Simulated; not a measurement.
## Sr_Zn in ZnS (F-43m), charge 0

How does the lattice of ZnS (F-43m) respond to Sr_Zn at charge 0, and which states lie at the filling edge? The model is a cell of 54 host atoms with 1 Zn taken out and 1 Sr put in.

Method: plane-wave PAW DFT, r2SCAN; relaxation and single points of a defect supercell.

### 1. Set-up

The cell holds 54 atoms: 26 Zn, 27 S and 1 Sr. Cell: a = 11.435 Å, b = 11.435 Å, c = 11.435 Å, α = 60.0°, β = 60.0°, γ = 60.0°. It derives from ZnS (space group F-43m). Nearest the centre at fractional (0.667, 0.333, 0.667): Sr47 at 0.00 Å, S22 at 2.33 Å, S40 at 2.33 Å, S24 at 2.33 Å, S28 at 2.33 Å, Zn43 at 3.81 Å, Zn35 at 3.81 Å, Zn11 at 3.81 Å.

Screening for the image-charge correction: ε∞ = 6.09, ε0 = 9.21, computed on the host (DFPT, PBEsol, on the r2SCAN cell), and a cell off the functional's own equilibrium shifts the ionic part.

The cell's shortest repeat is 11.4 Å.

### 2. Relaxing the atoms, r2SCAN

Random displacements of about 0.05 Å break the site symmetry at the start, so that the relaxation can reach a distorted minimum if there is one. Forces are taken at one point at (¼, ¼, ¼).

Contents of q0.relax/input.yaml:

```yaml
crystal:
  lattice:
    - [0.0, 8.08548368, 8.08548368]
    - [8.08548368, 0.0, 8.08548368]
    - [8.08548368, 8.08548368, 0.0]
  atoms:
    - { symbol: Zn, position: [0.0, 0.0, 0.0] }
    - { symbol: S, position: [0.25, 0.25, 0.25] }
    - { symbol: Zn, position: [0.0, 0.0, 0.33333333] }
    - { symbol: S, position: [0.25, 0.25, 0.58333333] }
    - { symbol: Zn, position: [0.0, 0.0, 0.66666667] }
    - { symbol: S, position: [0.25, 0.25, 0.91666667] }
    - { symbol: Zn, position: [0.0, 0.33333333, 0.0] }
    - { symbol: S, position: [0.25, 0.58333333, 0.25] }
    - { symbol: Zn, position: [0.0, 0.33333333, 0.33333333] }
    - { symbol: S, position: [0.25, 0.58333333, 0.58333333] }
    - { symbol: Zn, position: [0.0, 0.33333333, 0.66666667] }
    - { symbol: S, position: [0.25, 0.58333333, 0.91666667] }
    - { symbol: Zn, position: [0.0, 0.66666667, 0.0] }
    - { symbol: S, position: [0.25, 0.91666667, 0.25] }
    - { symbol: Zn, position: [0.0, 0.66666667, 0.33333333] }
    - { symbol: S, position: [0.25, 0.91666667, 0.58333333] }
    - { symbol: Zn, position: [0.0, 0.66666667, 0.66666667] }
    - { symbol: S, position: [0.25, 0.91666667, 0.91666667] }
    - { symbol: Zn, position: [0.33333333, 0.0, 0.0] }
    - { symbol: S, position: [0.58333333, 0.25, 0.25] }
    - { symbol: Zn, position: [0.33333333, 0.0, 0.33333333] }
    - { symbol: S, position: [0.58333333, 0.25, 0.58333333] }
    - { symbol: Zn, position: [0.33333333, 0.0, 0.66666667] }
    - { symbol: S, position: [0.58333333, 0.25, 0.91666667] }
    - { symbol: Zn, position: [0.33333333, 0.33333333, 0.0] }
    - { symbol: S, position: [0.58333333, 0.58333333, 0.25] }
    - { symbol: Zn, position: [0.33333333, 0.33333333, 0.33333333] }
    - { symbol: S, position: [0.58333333, 0.58333333, 0.58333333] }
    - { symbol: Zn, position: [0.33333333, 0.33333333, 0.66666667] }
    - { symbol: S, position: [0.58333333, 0.58333333, 0.91666667] }
    - { symbol: Zn, position: [0.33333333, 0.66666667, 0.0] }
    - { symbol: S, position: [0.58333333, 0.91666667, 0.25] }
    - { symbol: Zn, position: [0.33333333, 0.66666667, 0.33333333] }
    - { symbol: S, position: [0.58333333, 0.91666667, 0.58333333] }
    - { symbol: Zn, position: [0.33333333, 0.66666667, 0.66666667] }
    - { symbol: S, position: [0.58333333, 0.91666667, 0.91666667] }
    - { symbol: Zn, position: [0.66666667, 0.0, 0.0] }
    - { symbol: S, position: [0.91666667, 0.25, 0.25] }
    - { symbol: Zn, position: [0.66666667, 0.0, 0.33333333] }
    - { symbol: S, position: [0.91666667, 0.25, 0.58333333] }
    - { symbol: Zn, position: [0.66666667, 0.0, 0.66666667] }
    - { symbol: S, position: [0.91666667, 0.25, 0.91666667] }
    - { symbol: Zn, position: [0.66666667, 0.33333333, 0.0] }
    - { symbol: S, position: [0.91666667, 0.58333333, 0.25] }
    - { symbol: Zn, position: [0.66666667, 0.33333333, 0.33333333] }
    - { symbol: S, position: [0.91666667, 0.58333333, 0.58333333] }
    - { symbol: Sr, position: [0.66666667, 0.33333333, 0.66666667] }
    - { symbol: S, position: [0.91666667, 0.58333333, 0.91666667] }
    - { symbol: Zn, position: [0.66666667, 0.66666667, 0.0] }
    - { symbol: S, position: [0.91666667, 0.91666667, 0.25] }
    - { symbol: Zn, position: [0.66666667, 0.66666667, 0.33333333] }
    - { symbol: S, position: [0.91666667, 0.91666667, 0.58333333] }
    - { symbol: Zn, position: [0.66666667, 0.66666667, 0.66666667] }
    - { symbol: S, position: [0.91666667, 0.91666667, 0.91666667] }
  host:
    repeats: [3, 3, 3]
    atoms:
      - { symbol: Zn, position: [0.0, 0.0, 0.0] }
      - { symbol: S, position: [0.75, 0.75, 0.75] }
basis:
  ecutwfc: 500
  xc_grid: 2
hamiltonian:
  xc: r2scan
  pseudopotentials: { kind: paw, paw: { folder: soft_1 } }
kpoints:
  mp_grid: { grid: [1, 1, 1], shift: [0.25, 0.25, 0.25] }
scf:
  occupations: { method: fixed }
  max_iter: 80
output:
  forces: true
  charged_corrections:
    epsilon: 6.09
    static_epsilon: 9.21
    defect_position: [0.666667, 0.333333, 0.666667]
relax:
  f_tol: 0.02
  max_steps: 80
  random_displacement: { amplitude: 0.05, seed: 5119 }
checkpoint:
  write: "../q0.relax.run"
  compress: false
  write_wavefunctions: true
  write_every: 100000
```

Command:

```
$ dft run input.yaml --threads 4 --pin off --max-ram 15073MiB --backend cpu --events-out ev --progress --plain --runs-dir out
```

Numbers of over 12 decimals in the logs are rounded to 6 here.

Log:

```text
[... repeated set-up lines and file paths are left out, and long positions are rounded to six places ...]
Engine: dft, aarch64-unknown-linux-gnu
Pseudopotentials: kind: paw
Pseudopotential: Zn, paw, valence charge 12, recommended cutoff 500 eV (meta_gga), soft_1/Zn.paw
Pseudopotential: S, paw, valence charge 6, recommended cutoff 500 eV (meta_gga), soft_1/S.paw
Pseudopotential: Sr, paw, valence charge 10, recommended cutoff 500 eV (meta_gga), soft_1/Sr.paw
Functional definition: r2SCAN
  parameter k0 = 0.174
  parameter k1 = 0.065
  parameter a1 = 4.9479
  exchange = r2scan_x(k0 = k0, k1 = k1, a1 = a1)
  correlation = r2scan_c
Crystal: 54 atoms, lattice volume = 1057.178 Å³
Basis set: ecut = 500 eV, 26813 PW (Γ), exchange–correlation on 180×180×180 points (8 copies of the dense FFT grid, shifted against one another)
Bands: 296, of which v1, the nominal top of the filled ones, is band 242 counted from 1 (241 counted from 0)
Symmetry: 1 space group operations
k-points: 1
Non-local potential: Zn, projectors of the file, l = 0: 2, l = 1: 2, l = 2: 3, l = 3: 1
Non-local potential: S, projectors of the file, l = 0: 2, l = 1: 2, l = 2: 1
Non-local potential: Sr, projectors of the file, l = 0: 3, l = 1: 2, l = 2: 2
PAW form: soft (Blöchl's): semilocal exchange-correlation on the pseudo side does not see the compensation charge
PAW frozen core: Zn, regenerated for the run's functional (the file was generated under x = pbe(κ = 0.804, μ = 0.219515), c = pbe(β = 0.066725))
PAW frozen core: S, regenerated for the run's functional (the file was generated under x = pbe(κ = 0.804, μ = 0.219515), c = pbe(β = 0.066725))
PAW frozen core: Sr, regenerated for the run's functional (the file was generated under x = pbe(κ = 0.804, μ = 0.219515), c = pbe(β = 0.066725))
PAW one-centre angular grid: Zn, 590 points (default); XC on 160 Gauss nodes
PAW one-centre angular grid: S, 302 points (default); XC on 160 Gauss nodes
PAW one-centre angular grid: Sr, 302 points (default); XC on 160 Gauss nodes
Initial density: superposition of atomic densities (chi_scale 0.1, normalization cell, long waves kept (reshape's long-wave potential 0.11 eV rms))
Initial wavefunctions: pseudopotential atomic-orbital guess
Functional: x = r2scan, c = r2scan; τ floored in thin density (d = 2e-4 eV/Å³)
SCF iter   1: F=—  HF=-114533.026419 eV  |F-HF|=—  |Δ(HF+E_count)|=         —  Δρ=5.44e-2  dr2=3.34e1  dr2_τ=9.74e-1  ethr=3.10e-3  ⟨swp⟩=7.0  Hψ=1111  notcnv=0  defer=51
preconditioner: auto → Resta (q_TF=auto, 2.395 Å⁻¹)  ε∞=5.5  [insulator: Δε(μ)=2.733 eV  Ē_g=11.814 eV  n_scr=258 (ndim 8)  ℏωp=25.1 eV  f_vac=0.000  ε∞_Penn≈5.5]
SCF iter   2: F=—  HF=-114527.599956 eV  |F-HF|=—  |Δ(HF+E_count)|=    5.43e0  Δρ=2.07e-2  dr2=7.41e0  dr2_τ=8.84e-2  ethr=3.10e-3  ⟨swp⟩=5.0  Hψ=576  notcnv=0  defer=50
SCF iter   3: F=—  HF=-114527.109580 eV  |F-HF|=—  |Δ(HF+E_count)|=   4.90e-1  Δρ=1.45e-2  dr2=1.57e0  dr2_τ=2.61e-2  ethr=1.53e-3  ⟨swp⟩=5.0  Hψ=502  notcnv=0  defer=52
SCF iter   4: F=—  HF=-114526.700431 eV  |F-HF|=—  |Δ(HF+E_count)|=   4.09e-1  Δρ=4.25e-3  dr2=2.03e-1  dr2_τ=2.61e-3  ethr=3.24e-4  ⟨swp⟩=3.0  Hψ=543  notcnv=0  defer=52
SCF iter   5: F=—  HF=-114526.712323 eV  |F-HF|=—  |Δ(HF+E_count)|=   1.19e-2  Δρ=7.18e-4  dr2=9.74e-3  dr2_τ=3.89e-4  ethr=4.19e-5  ⟨swp⟩=4.0  Hψ=494  notcnv=0  defer=52
SCF iter   6: F=—  HF=-114526.714197 eV  |F-HF|=—  |Δ(HF+E_count)|=   1.87e-3  Δρ=4.45e-4  dr2=1.57e-3  dr2_τ=8.51e-5  ethr=2.01e-6  ⟨swp⟩=3.0  Hψ=541  notcnv=0  defer=52
SCF iter   7: F=—  HF=-114526.714218 eV  |F-HF|=—  |Δ(HF+E_count)|=   2.12e-5  Δρ=3.13e-4  dr2=6.72e-4  dr2_τ=9.69e-6  ethr=3.25e-7  ⟨swp⟩=2.0  Hψ=461  notcnv=0  defer=52
SCF iter   8: F=—  HF=-114526.713985 eV  |F-HF|=—  |Δ(HF+E_count)|=   2.33e-4  Δρ=6.74e-5  dr2=7.28e-5  dr2_τ=3.21e-6  ethr=1.39e-7  ⟨swp⟩=2.0  Hψ=458  notcnv=0  defer=52
SCF iter   9: F=-114526.713994 eV  HF=-114526.713994 eV  |F-HF|=1.10e-8  |Δ(HF+E_count)|=   9.55e-6  Δρ=2.44e-5  dr2=8.07e-6  dr2_τ=1.26e-7  ethr=2.07e-9  ⟨swp⟩=3.0  Hψ=1245  notcnv=0
SCF 1 converged in 9 iterations: F = -114526.713994 eV  dr2 = 8.07e-6
  greatest PAW one-centre occupation: 0.990 electrons in one spin orbital (limit 2), on the Sr atom at site 46 (counted from 0), in its partial waves of l = 0
relax step   1: F+E_penalty+E_count = -114526.71399424 eV  Δ(F+E_penalty+E_count) = +0.000e0 eV  max|allowed force component| = 3.883e0 eV/Å  Δτ_max = 0.0000 Å  (9 SCF iters, dr2 threshold 1.00e-5 eV, accepted)
[... the SCF cycles and remarks between the steps are left out from here to the last step ...]
relax step   2: F+E_penalty+E_count = -114529.92155335 eV  Δ(F+E_penalty+E_count) = -3.208e0 eV  max|allowed force component| = 1.641e0 eV/Å  Δτ_max = 0.1949 Å  (6 SCF iters, dr2 threshold 1.00e-4 eV, accepted)
relax step   3: F+E_penalty+E_count = -114531.04802038 eV  Δ(F+E_penalty+E_count) = -1.126e0 eV  max|allowed force component| = 1.724e-1 eV/Å  Δτ_max = 0.1932 Å  (6 SCF iters, dr2 threshold 1.00e-4 eV, accepted)
relax step   4: F+E_penalty+E_count = -114531.07788059 eV  Δ(F+E_penalty+E_count) = -2.986e-2 eV  max|allowed force component| = 5.225e-2 eV/Å  Δτ_max = 0.0338 Å  (6 SCF iters, dr2 threshold 1.86e-6 eV, accepted)
relax step   5: F+E_penalty+E_count = -114531.08360414 eV  Δ(F+E_penalty+E_count) = -5.724e-3 eV  max|allowed force component| = 6.013e-2 eV/Å  Δτ_max = 0.0350 Å  (7 SCF iters, accepted)
relax step   6: F+E_penalty+E_count = -114531.08844318 eV  Δ(F+E_penalty+E_count) = -4.839e-3 eV  max|allowed force component| = 3.516e-2 eV/Å  Δτ_max = 0.0547 Å  (7 SCF iters, accepted)
relax step   7: F+E_penalty+E_count = -114531.08978930 eV  Δ(F+E_penalty+E_count) = -1.346e-3 eV  max|allowed force component| = 1.651e-2 eV/Å  Δτ_max = 0.0363 Å  (7 SCF iters, dr2 threshold 4.23e-7 eV, accepted)
relax step   8: F+E_penalty+E_count = -114531.08978931 eV  Δ(F+E_penalty+E_count) = -9.590e-9 eV  max|allowed force component| = 1.651e-2 eV/Å  Δτ_max = 0.0000 Å  (2 SCF iters, accepted)
relax step   9: F+E_penalty+E_count = -114531.09072212 eV  Δ(F+E_penalty+E_count) = -9.328e-4 eV  max|allowed force component| = 1.238e-2 eV/Å  Δτ_max = 0.0432 Å  (8 SCF iters, accepted)
SCF iter   1: F=—  HF=-114531.078890 eV  |F-HF|=—  |Δ(HF+E_count)|=         —  Δρ=6.38e-4  dr2=3.88e-3  dr2_τ=2.69e-2  ethr=7.97e-6  ⟨swp⟩=6.0  Hψ=783  notcnv=0  defer=52
SCF iter   2: F=—  HF=-114531.090326 eV  |F-HF|=—  |Δ(HF+E_count)|=   1.14e-2  Δρ=3.60e-4  dr2=1.08e-3  dr2_τ=3.76e-5  ethr=8.02e-7  ⟨swp⟩=2.0  Hψ=567  notcnv=0  defer=52
SCF iter   3: F=—  HF=-114531.090224 eV  |F-HF|=—  |Δ(HF+E_count)|=   1.01e-4  Δρ=7.32e-5  dr2=5.89e-5  dr2_τ=5.51e-6  ethr=2.24e-7  ⟨swp⟩=3.0  Hψ=496  notcnv=0  defer=52
SCF iter   4: F=—  HF=-114531.090910 eV  |F-HF|=—  |Δ(HF+E_count)|=   6.86e-4  Δρ=3.04e-5  dr2=1.08e-5  dr2_τ=3.20e-7  ethr=1.22e-8  ⟨swp⟩=2.0  Hψ=493  notcnv=0  defer=50
SCF iter   5: F=—  HF=-114531.090912 eV  |F-HF|=—  |Δ(HF+E_count)|=   2.44e-6  Δρ=3.04e-5  dr2=5.57e-6  dr2_τ=7.10e-8  ethr=2.24e-9  ⟨swp⟩=2.0  Hψ=493  notcnv=0  defer=50
SCF iter   6: F=—  HF=-114531.090910 eV  |F-HF|=—  |Δ(HF+E_count)|=   2.37e-6  Δρ=5.70e-6  dr2=3.47e-7  dr2_τ=8.30e-9  ethr=1.15e-9  ⟨swp⟩=2.0  Hψ=490  notcnv=0  defer=50
SCF iter   7: F=-114531.090910 eV  HF=-114531.090910 eV  |F-HF|=3.29e-9  |Δ(HF+E_count)|=   1.61e-7  Δρ=1.06e-6  dr2=1.58e-8  dr2_τ=9.75e-10  ethr=2.07e-11  ⟨swp⟩=5.0  Hψ=1263  notcnv=0
SCF 10 converged in 7 iterations: F = -114531.090910 eV  dr2 = 1.58e-8
relax step  10: F+E_penalty+E_count = -114531.09091015 eV  Δ(F+E_penalty+E_count) = -1.880e-4 eV  max|allowed force component| = 9.127e-3 eV/Å  Δτ_max = 0.0258 Å  (7 SCF iters, accepted)
NSCF: frozen V_eff on 1 k-points
the band table was solved once a step of the walk had ended and its energy, with any forces and stress, was formed, with the checks that follow a solve (1311 applications of the Hamiltonian). They found nothing against the state; [...]
iter 1 solved again at ethr=3.25e-12 eV; its pass at ethr=3.10e-3 eV (dr2=1.57e-8 eV) is discarded
SCF iter   1: F=—  HF=-114531.090910 eV  |F-HF|=—  |Δ(HF+E_count)|=         —  Δρ=1.06e-6  dr2=1.58e-8  dr2_τ=9.74e-10  ethr=3.25e-12  ⟨swp⟩=2.0  Hψ=1066  notcnv=0
SCF iter   2: F=-114531.090910 eV  HF=-114531.090910 eV  |F-HF|=1.69e-9  |Δ(HF+E_count)|=   4.02e-9  Δρ=6.59e-7  dr2=7.48e-9  dr2_τ=9.30e-11  ethr=3.25e-12  ⟨swp⟩=3.0  Hψ=783  notcnv=0
SCF 11 converged in 2 iterations: F = -114531.090910 eV  dr2 = 7.48e-9
NSCF: frozen V_eff on 1 k-points
the band table was solved once a step of the walk had ended and its energy, with any forces and stress, was formed, with the checks that follow a solve (909 applications of the Hamiltonian). They found nothing against the state; [...]
SCF converged after 2 iterations
Free energy (F): -114531.090910 eV
Harris-Foulkes:  -114531.090910 eV  (|F-HF|=1.69e-9)
Internal energy: -114531.090910 eV  (E = F + TS)
E sigma→0 (E₀):  -114531.090910 eV
Fermi energy:    5.770844 eV
--- Per-component energies (eV) ---
  E_band       = -63.625485
  E_kinetic    = 6917.292393
  E_local      = -60034.030827  (includes V_loc(G=0)·N_el)
  E_nonlocal   = 22647.379006
  E_hartree    = 22901.937576
  E_xc         = -4262.274717
  E_vxc        = -3926.494369  (∫ρ·V_xc dr)
  E_paw        = -69197.664820  (= ΣΔE_a)
  E_vpaw       = -11662.535996  (= ΣTr[D̂ρ^β])
  E_aug_tail   = 0.001818  (compensation charges beyond the density's cutoff)
  E_vtau       = 190.889090  (kinetic-family band-sum trace: ∫τ·v_τ [+ j·A + Jᵃ·Aᵃ] dr)
  E_ewald      = -33495.873562
  E_core_change = -7.857776  (= ΣΔE_core)
  E_smearing   = -0.000000  (= −TS)
  E_closure    = 0.000000  (closes the sum)
  Σ components = -114531.090910   (vs F -114531.090910, Δ=0.00e0)
--- Forces (eV/Å), atoms counted from 1 ---
  atom   1  Zn    -0.00331587    -0.00326838    -0.00175096
  atom   2  S      0.00692625    -0.00864186    -0.00110320
  [... 8 atoms left out ...]
  atom  11  Zn    -0.00369223     0.00100094     0.00045877
  [... 10 atoms left out ...]
  atom  22  S     -0.00470911    -0.00082235    -0.00324518
  [... 1 atom left out ...]
  atom  24  S     -0.00020183     0.00076377     0.00781603
  atom  25  Zn    -0.00121138    -0.00125405    -0.00149384
  [... 2 atoms left out ...]
  atom  28  S      0.00173293     0.00686630     0.00268374
  [... 6 atoms left out ...]
  atom  35  Zn    -0.00243812    -0.00346423    -0.00465482
  [... 4 atoms left out ...]
  atom  40  S      0.00441426     0.00405583    -0.00518142
  [... 2 atoms left out ...]
  atom  43  Zn    -0.00180487    -0.00101192     0.00175757
  [... 3 atoms left out ...]
  atom  47  Sr     0.00342721     0.00153575     0.00126473
  [... 5 atoms left out ...]
  atom  53  Zn    -0.00394207    -0.00174606     0.00003899
  [... 1 atom left out ...]
  max |Σ_I F_I| component: 9.32e-4 eV/Å
--- Band table (eV) ---
  k-point 0: bands = ["-28.6685", "-10.3803", "-10.3800", "-10.3602", [... 288 left out ...] "13.0308", "13.0321", "13.0477", "13.0483"]
--- Relaxed structure (10 steps of the walk, 10 accepted, 0 SCFs on fresh bases) ---
  F+E_penalty+E_count = -114531.09091015 eV   max|allowed force component| = 9.127e-3 eV/Å
  atoms:
    - { symbol: Zn, position: [-0.000788, -0.001114, -0.000282] }
    - { symbol: S, position: [0.250527, 0.249875, 0.250481] }
    [... 8 atoms left out ...]
    - { symbol: Zn, position: [0.008430, 0.332283, 0.665827] }
    [... 10 atoms left out ...]
    - { symbol: S, position: [0.575873, 0.242697, 0.576245] }
    [... 1 atom left out ...]
    - { symbol: S, position: [0.567473, 0.234329, 0.961691] }
    - { symbol: Zn, position: [0.325646, 0.333044, 0.005118] }
    [... 2 atoms left out ...]
    - { symbol: S, position: [0.567448, 0.628295, 0.567872] }
    [... 6 atoms left out ...]
    - { symbol: Zn, position: [0.325657, 0.671661, 0.666539] }
    [... 4 atoms left out ...]
    - { symbol: S, position: [0.962208, 0.234069, 0.567574] }
    [... 2 atoms left out ...]
    - { symbol: Zn, position: [0.665328, 0.332267, 0.008697] }
    [... 3 atoms left out ...]
    - { symbol: Sr, position: [0.674303, 0.340360, 0.673743] }
    [... 5 atoms left out ...]
    - { symbol: Zn, position: [0.665358, 0.675164, 0.665914] }
    [... 1 atom left out ...]
```

The job ended after 5 min (4 threads of Arm Neoverse V1, shared host; peak memory 2.9 GiB).

The steps of the relaxation:

```
step  energy less that of the first step (eV)  largest force component (eV/Å)
   1                                   0.0000                          3.8825
   2                                  -3.2076                          1.6415
   3                                  -4.3340                          0.1724
   4                                  -4.3639                          0.0522
   5                                  -4.3696                          0.0601
   6                                  -4.3744                          0.0352
   7                                  -4.3758                          0.0165
   8                                  -4.3758                          0.0165
   9                                  -4.3767                          0.0124
  10                                  -4.3769                          0.0091
```

The atoms that moved most (Å, from the sites as typed, ahead of the random displacement, the mean shift of all atoms taken out):

```
atom      dx      dy      dz  length
 S40  -0.258   0.240   0.240   0.427
 S28   0.236  -0.255   0.236   0.420
 S24   0.235   0.235  -0.254   0.418
 S22  -0.119  -0.119  -0.118   0.205
Sr47   0.112   0.118   0.119   0.202
Zn11  -0.018   0.060   0.061   0.087
Zn53   0.060  -0.018   0.059   0.086
Zn43   0.059   0.058  -0.019   0.085
```

The largest force component ends at 0.0091 eV/Å, within the tolerance of 0.02 eV/Å. The energy fell by 4.38 eV, counted from the randomly displaced start.

Neighbours of Sr47 at the end:

```
atom  distance (Å)
 S40         2.696
 S28         2.696
 S24         2.696
 S22         2.741
Zn11         3.731
Zn53         3.735
Zn43         3.735
 Zn9         3.887
 Zn5         3.887
Zn51         3.890
Zn37         3.891
Zn35         3.894
Zn25         3.895
```

[end of part 1 of 2]

[Logs are printed without paths, hosts, clocks, repeated set-up lines and the standing remarks that a program may print on its own settings, such as how far it seeks lower states.]

[Hosts, paths, dates, database ids (printed as entryN), source tags and the programs' standing remarks are cut or masked in the printed files.]

[A defect's name tells the site on which it was built; relaxed atoms can leave that site.]

[For some hosts the program warned that the k-mesh of the response run may be too coarse for force constants and the static dielectric constant; such warnings are not shown here.]
